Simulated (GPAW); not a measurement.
Consider Li2ZrO3 (C2/c).

```cif
data_structure
_symmetry_space_group_name_H-M 'P 1'
_symmetry_Int_Tables_number 1
_cell_length_a 5.2634
_cell_length_b 5.2634
_cell_length_c 5.4144
_cell_angle_alpha 101.339
_cell_angle_beta 101.339
_cell_angle_gamma 118.162
_cell_volume 122.17
loop_
_atom_site_label
_atom_site_type_symbol
_atom_site_fract_x
_atom_site_fract_y
_atom_site_fract_z
_atom_site_occupancy
Zr1 Zr 0.09190 0.90810 0.75000 1
Zr2 Zr 0.90810 0.09190 0.25000 1
O3 O 0.83940 0.67620 0.97790 1
O4 O 0.32380 0.16060 0.52210 1
O5 O 0.16060 0.32380 0.02210 1
O6 O 0.67620 0.83940 0.47790 1
O7 O 0.50000 0.00000 0.00000 1
O8 O 0.00000 0.50000 0.50000 1
Li9 Li 0.41950 0.58050 0.75000 1
Li10 Li 0.58050 0.41950 0.25000 1
Li11 Li 0.73300 0.26700 0.75000 1
Li12 Li 0.26700 0.73300 0.25000 1
```

Absorber: atom 1, with 2 O at 2.07 Å, 2 O at 2.12 Å and 2 O at 2.21 Å (distorted octahedral, site symmetry 2). Method: GPAW, LDA, full core hole (charged cell), 12-atom cell with 5.3 Å between holes, 4×4×4 k points, dipole transitions, Gaussian full width 1.57 eV up to 4 eV, rising linearly to 3.5 eV at 25 eV.

**Question.** What does the Zr L₃ edge look like?

Main maxima up to 30 eV above the zero (height): 0.8 eV (5.20), 3.8 eV (4.20) and 12.0 eV (0.42). At an L edge the dipole rule selects empty d (and weakly s) states on the absorber, and the strong line at the onset measures the empty part of its d band. 

The Zr L₃ spectrum (energy from the lowest empty level; intensity scaled to a mean of 1 over the first 20 eV; polarised curves are means over the symmetry-equivalent atoms):

| E (eV) | isotropic | ε ∥ x | ε ∥ y | ε ∥ z |
| --- | --- | --- | --- | --- |
| -2.0 | 0.00 | 0.00 | 0.00 | 0.00 |
| -1.5 | 0.03 | 0.03 | 0.04 | 0.03 |
| -1.0 | 0.23 | 0.22 | 0.26 | 0.21 |
| -0.5 | 1.09 | 1.06 | 1.16 | 1.03 |
| 0.0 | 2.95 | 2.92 | 3.06 | 2.87 |
| 0.5 | 4.87 | 4.86 | 4.92 | 4.82 |
| 1.0 | 4.86 | 4.90 | 4.84 | 4.85 |
| 1.5 | 2.88 | 2.91 | 2.86 | 2.88 |
| 2.0 | 1.21 | 1.13 | 1.24 | 1.25 |
| 2.5 | 1.13 | 0.84 | 1.26 | 1.28 |
| 3.0 | 2.29 | 1.86 | 2.50 | 2.52 |
| 3.5 | 3.77 | 3.57 | 3.85 | 3.88 |
| 4.0 | 4.11 | 4.40 | 3.91 | 4.03 |
| 4.5 | 2.82 | 3.29 | 2.48 | 2.67 |
| 5.0 | 1.24 | 1.54 | 1.03 | 1.16 |
| 5.5 | 0.46 | 0.56 | 0.40 | 0.43 |
| 6.0 | 0.29 | 0.29 | 0.29 | 0.28 |
| 6.5 | 0.32 | 0.30 | 0.34 | 0.31 |
| 7.0 | 0.34 | 0.32 | 0.36 | 0.34 |
| 7.5 | 0.33 | 0.31 | 0.34 | 0.33 |
| 8.0 | 0.30 | 0.30 | 0.30 | 0.31 |
| 8.5 | 0.28 | 0.29 | 0.27 | 0.28 |
| 9.0 | 0.26 | 0.28 | 0.25 | 0.26 |
| 9.5 | 0.26 | 0.28 | 0.25 | 0.25 |
| 10.0 | 0.28 | 0.29 | 0.27 | 0.27 |
| 10.5 | 0.32 | 0.33 | 0.32 | 0.31 |
| 11.0 | 0.37 | 0.38 | 0.38 | 0.36 |
| 11.5 | 0.41 | 0.40 | 0.43 | 0.39 |
| 12.0 | 0.42 | 0.40 | 0.46 | 0.41 |
| 12.5 | 0.42 | 0.37 | 0.46 | 0.41 |
| 13.0 | 0.40 | 0.34 | 0.45 | 0.40 |
| 13.5 | 0.37 | 0.31 | 0.42 | 0.39 |
| 14.0 | 0.35 | 0.29 | 0.38 | 0.38 |
| 14.5 | 0.33 | 0.28 | 0.35 | 0.36 |
| 15.0 | 0.31 | 0.28 | 0.31 | 0.34 |
| 15.5 | 0.29 | 0.28 | 0.29 | 0.31 |
| 16.0 | 0.28 | 0.28 | 0.27 | 0.28 |
| 16.5 | 0.27 | 0.28 | 0.26 | 0.27 |
| 17.0 | 0.26 | 0.28 | 0.25 | 0.26 |
| 17.5 | 0.26 | 0.28 | 0.24 | 0.26 |
| 18.0 | 0.26 | 0.28 | 0.24 | 0.26 |
| 18.5 | 0.26 | 0.28 | 0.24 | 0.27 |
| 19.0 | 0.27 | 0.29 | 0.26 | 0.28 |
| 19.5 | 0.29 | 0.30 | 0.27 | 0.29 |
| 20.0 | 0.30 | 0.31 | 0.29 | 0.31 |
| 20.5 | 0.32 | 0.33 | 0.32 | 0.32 |
| 21.0 | 0.35 | 0.35 | 0.35 | 0.35 |
| 21.5 | 0.38 | 0.38 | 0.38 | 0.38 |
| 22.0 | 0.41 | 0.40 | 0.41 | 0.41 |
| 22.5 | 0.43 | 0.43 | 0.44 | 0.43 |
| 23.0 | 0.46 | 0.45 | 0.46 | 0.45 |
| 23.5 | 0.47 | 0.47 | 0.48 | 0.47 |
| 24.0 | 0.48 | 0.48 | 0.50 | 0.48 |
| 24.5 | 0.49 | 0.48 | 0.51 | 0.48 |
| 25.0 | 0.50 | 0.49 | 0.52 | 0.49 |
| 25.5 | 0.50 | 0.49 | 0.52 | 0.50 |
| 26.0 | 0.50 | 0.49 | 0.52 | 0.50 |
| 26.5 | 0.50 | 0.49 | 0.52 | 0.50 |
| 27.0 | 0.49 | 0.48 | 0.51 | 0.49 |
| 27.5 | 0.48 | 0.47 | 0.50 | 0.48 |
| 28.0 | 0.47 | 0.46 | 0.49 | 0.46 |
| 28.5 | 0.46 | 0.45 | 0.47 | 0.45 |
| 29.0 | 0.45 | 0.44 | 0.46 | 0.44 |
| 29.5 | 0.45 | 0.44 | 0.46 | 0.44 |
| 30.0 | 0.45 | 0.45 | 0.45 | 0.44 |
| 30.5 | 0.45 | 0.46 | 0.45 | 0.45 |
| 31.0 | 0.46 | 0.47 | 0.46 | 0.45 |
| 31.5 | 0.47 | 0.49 | 0.46 | 0.46 |
| 32.0 | 0.48 | 0.50 | 0.46 | 0.47 |

Only the L₃ part is meant: spin–orbit coupling of the core level isn't computed and the L₂ copy isn't added. The script folds with a Gaussian, whereas the core hole's own line is a Lorentzian, so the onset is too steep and the first peak too high. The holes are only 5.3 Å apart, so the shape is probably not converged with cell size; no larger cell was run here. The mesh is coarse (0.36 Å⁻¹ between points), so small maxima may be mesh ripples. Lifetime broadening is put in by hand, and intensities beyond about 20 eV depend on it and on the partial waves; weight that the partial waves miss at high energy is lost. The structure is a published determination, not relaxed.

Run times and hardware (GPAW, LDA, Li2ZrO3, 12 atoms, cutoff 500 eV), all on 4 MPI ranks of Intel Xeon 6975P-C (Granite Rapids), shared host:

| run | k-mesh | spectrum's k-mesh | empty bands | core hole | wall time |
| --- | --- | --- | --- | --- | --- |
| SCF | 6×6×5 | – | – | – | 54 s |
| core-level spectrum | 4×4×4 | 4×4×4 | 86 | FCH | 68 s |

[Banner, clock and machine lines of the logs are left out without a mark of their own.]

[Logs are printed without paths, hosts, clocks, repeated set-up lines and the standing remarks that a program may print on its own settings, such as how far it seeks lower states.]

[Hosts, paths, dates, database ids (printed as entryN), source tags and the programs' standing remarks are cut or masked in the printed files.]

[Lists of maxima count a maximum above −3 eV only where it reaches 4 % of the highest in the window and stands out from its surroundings by 2 % of it (1.5 % where it reaches 55 %); shoulders and weaker maxima are passed over, and of the rest the first, up to two pre-edge ones and the few strongest are named.]
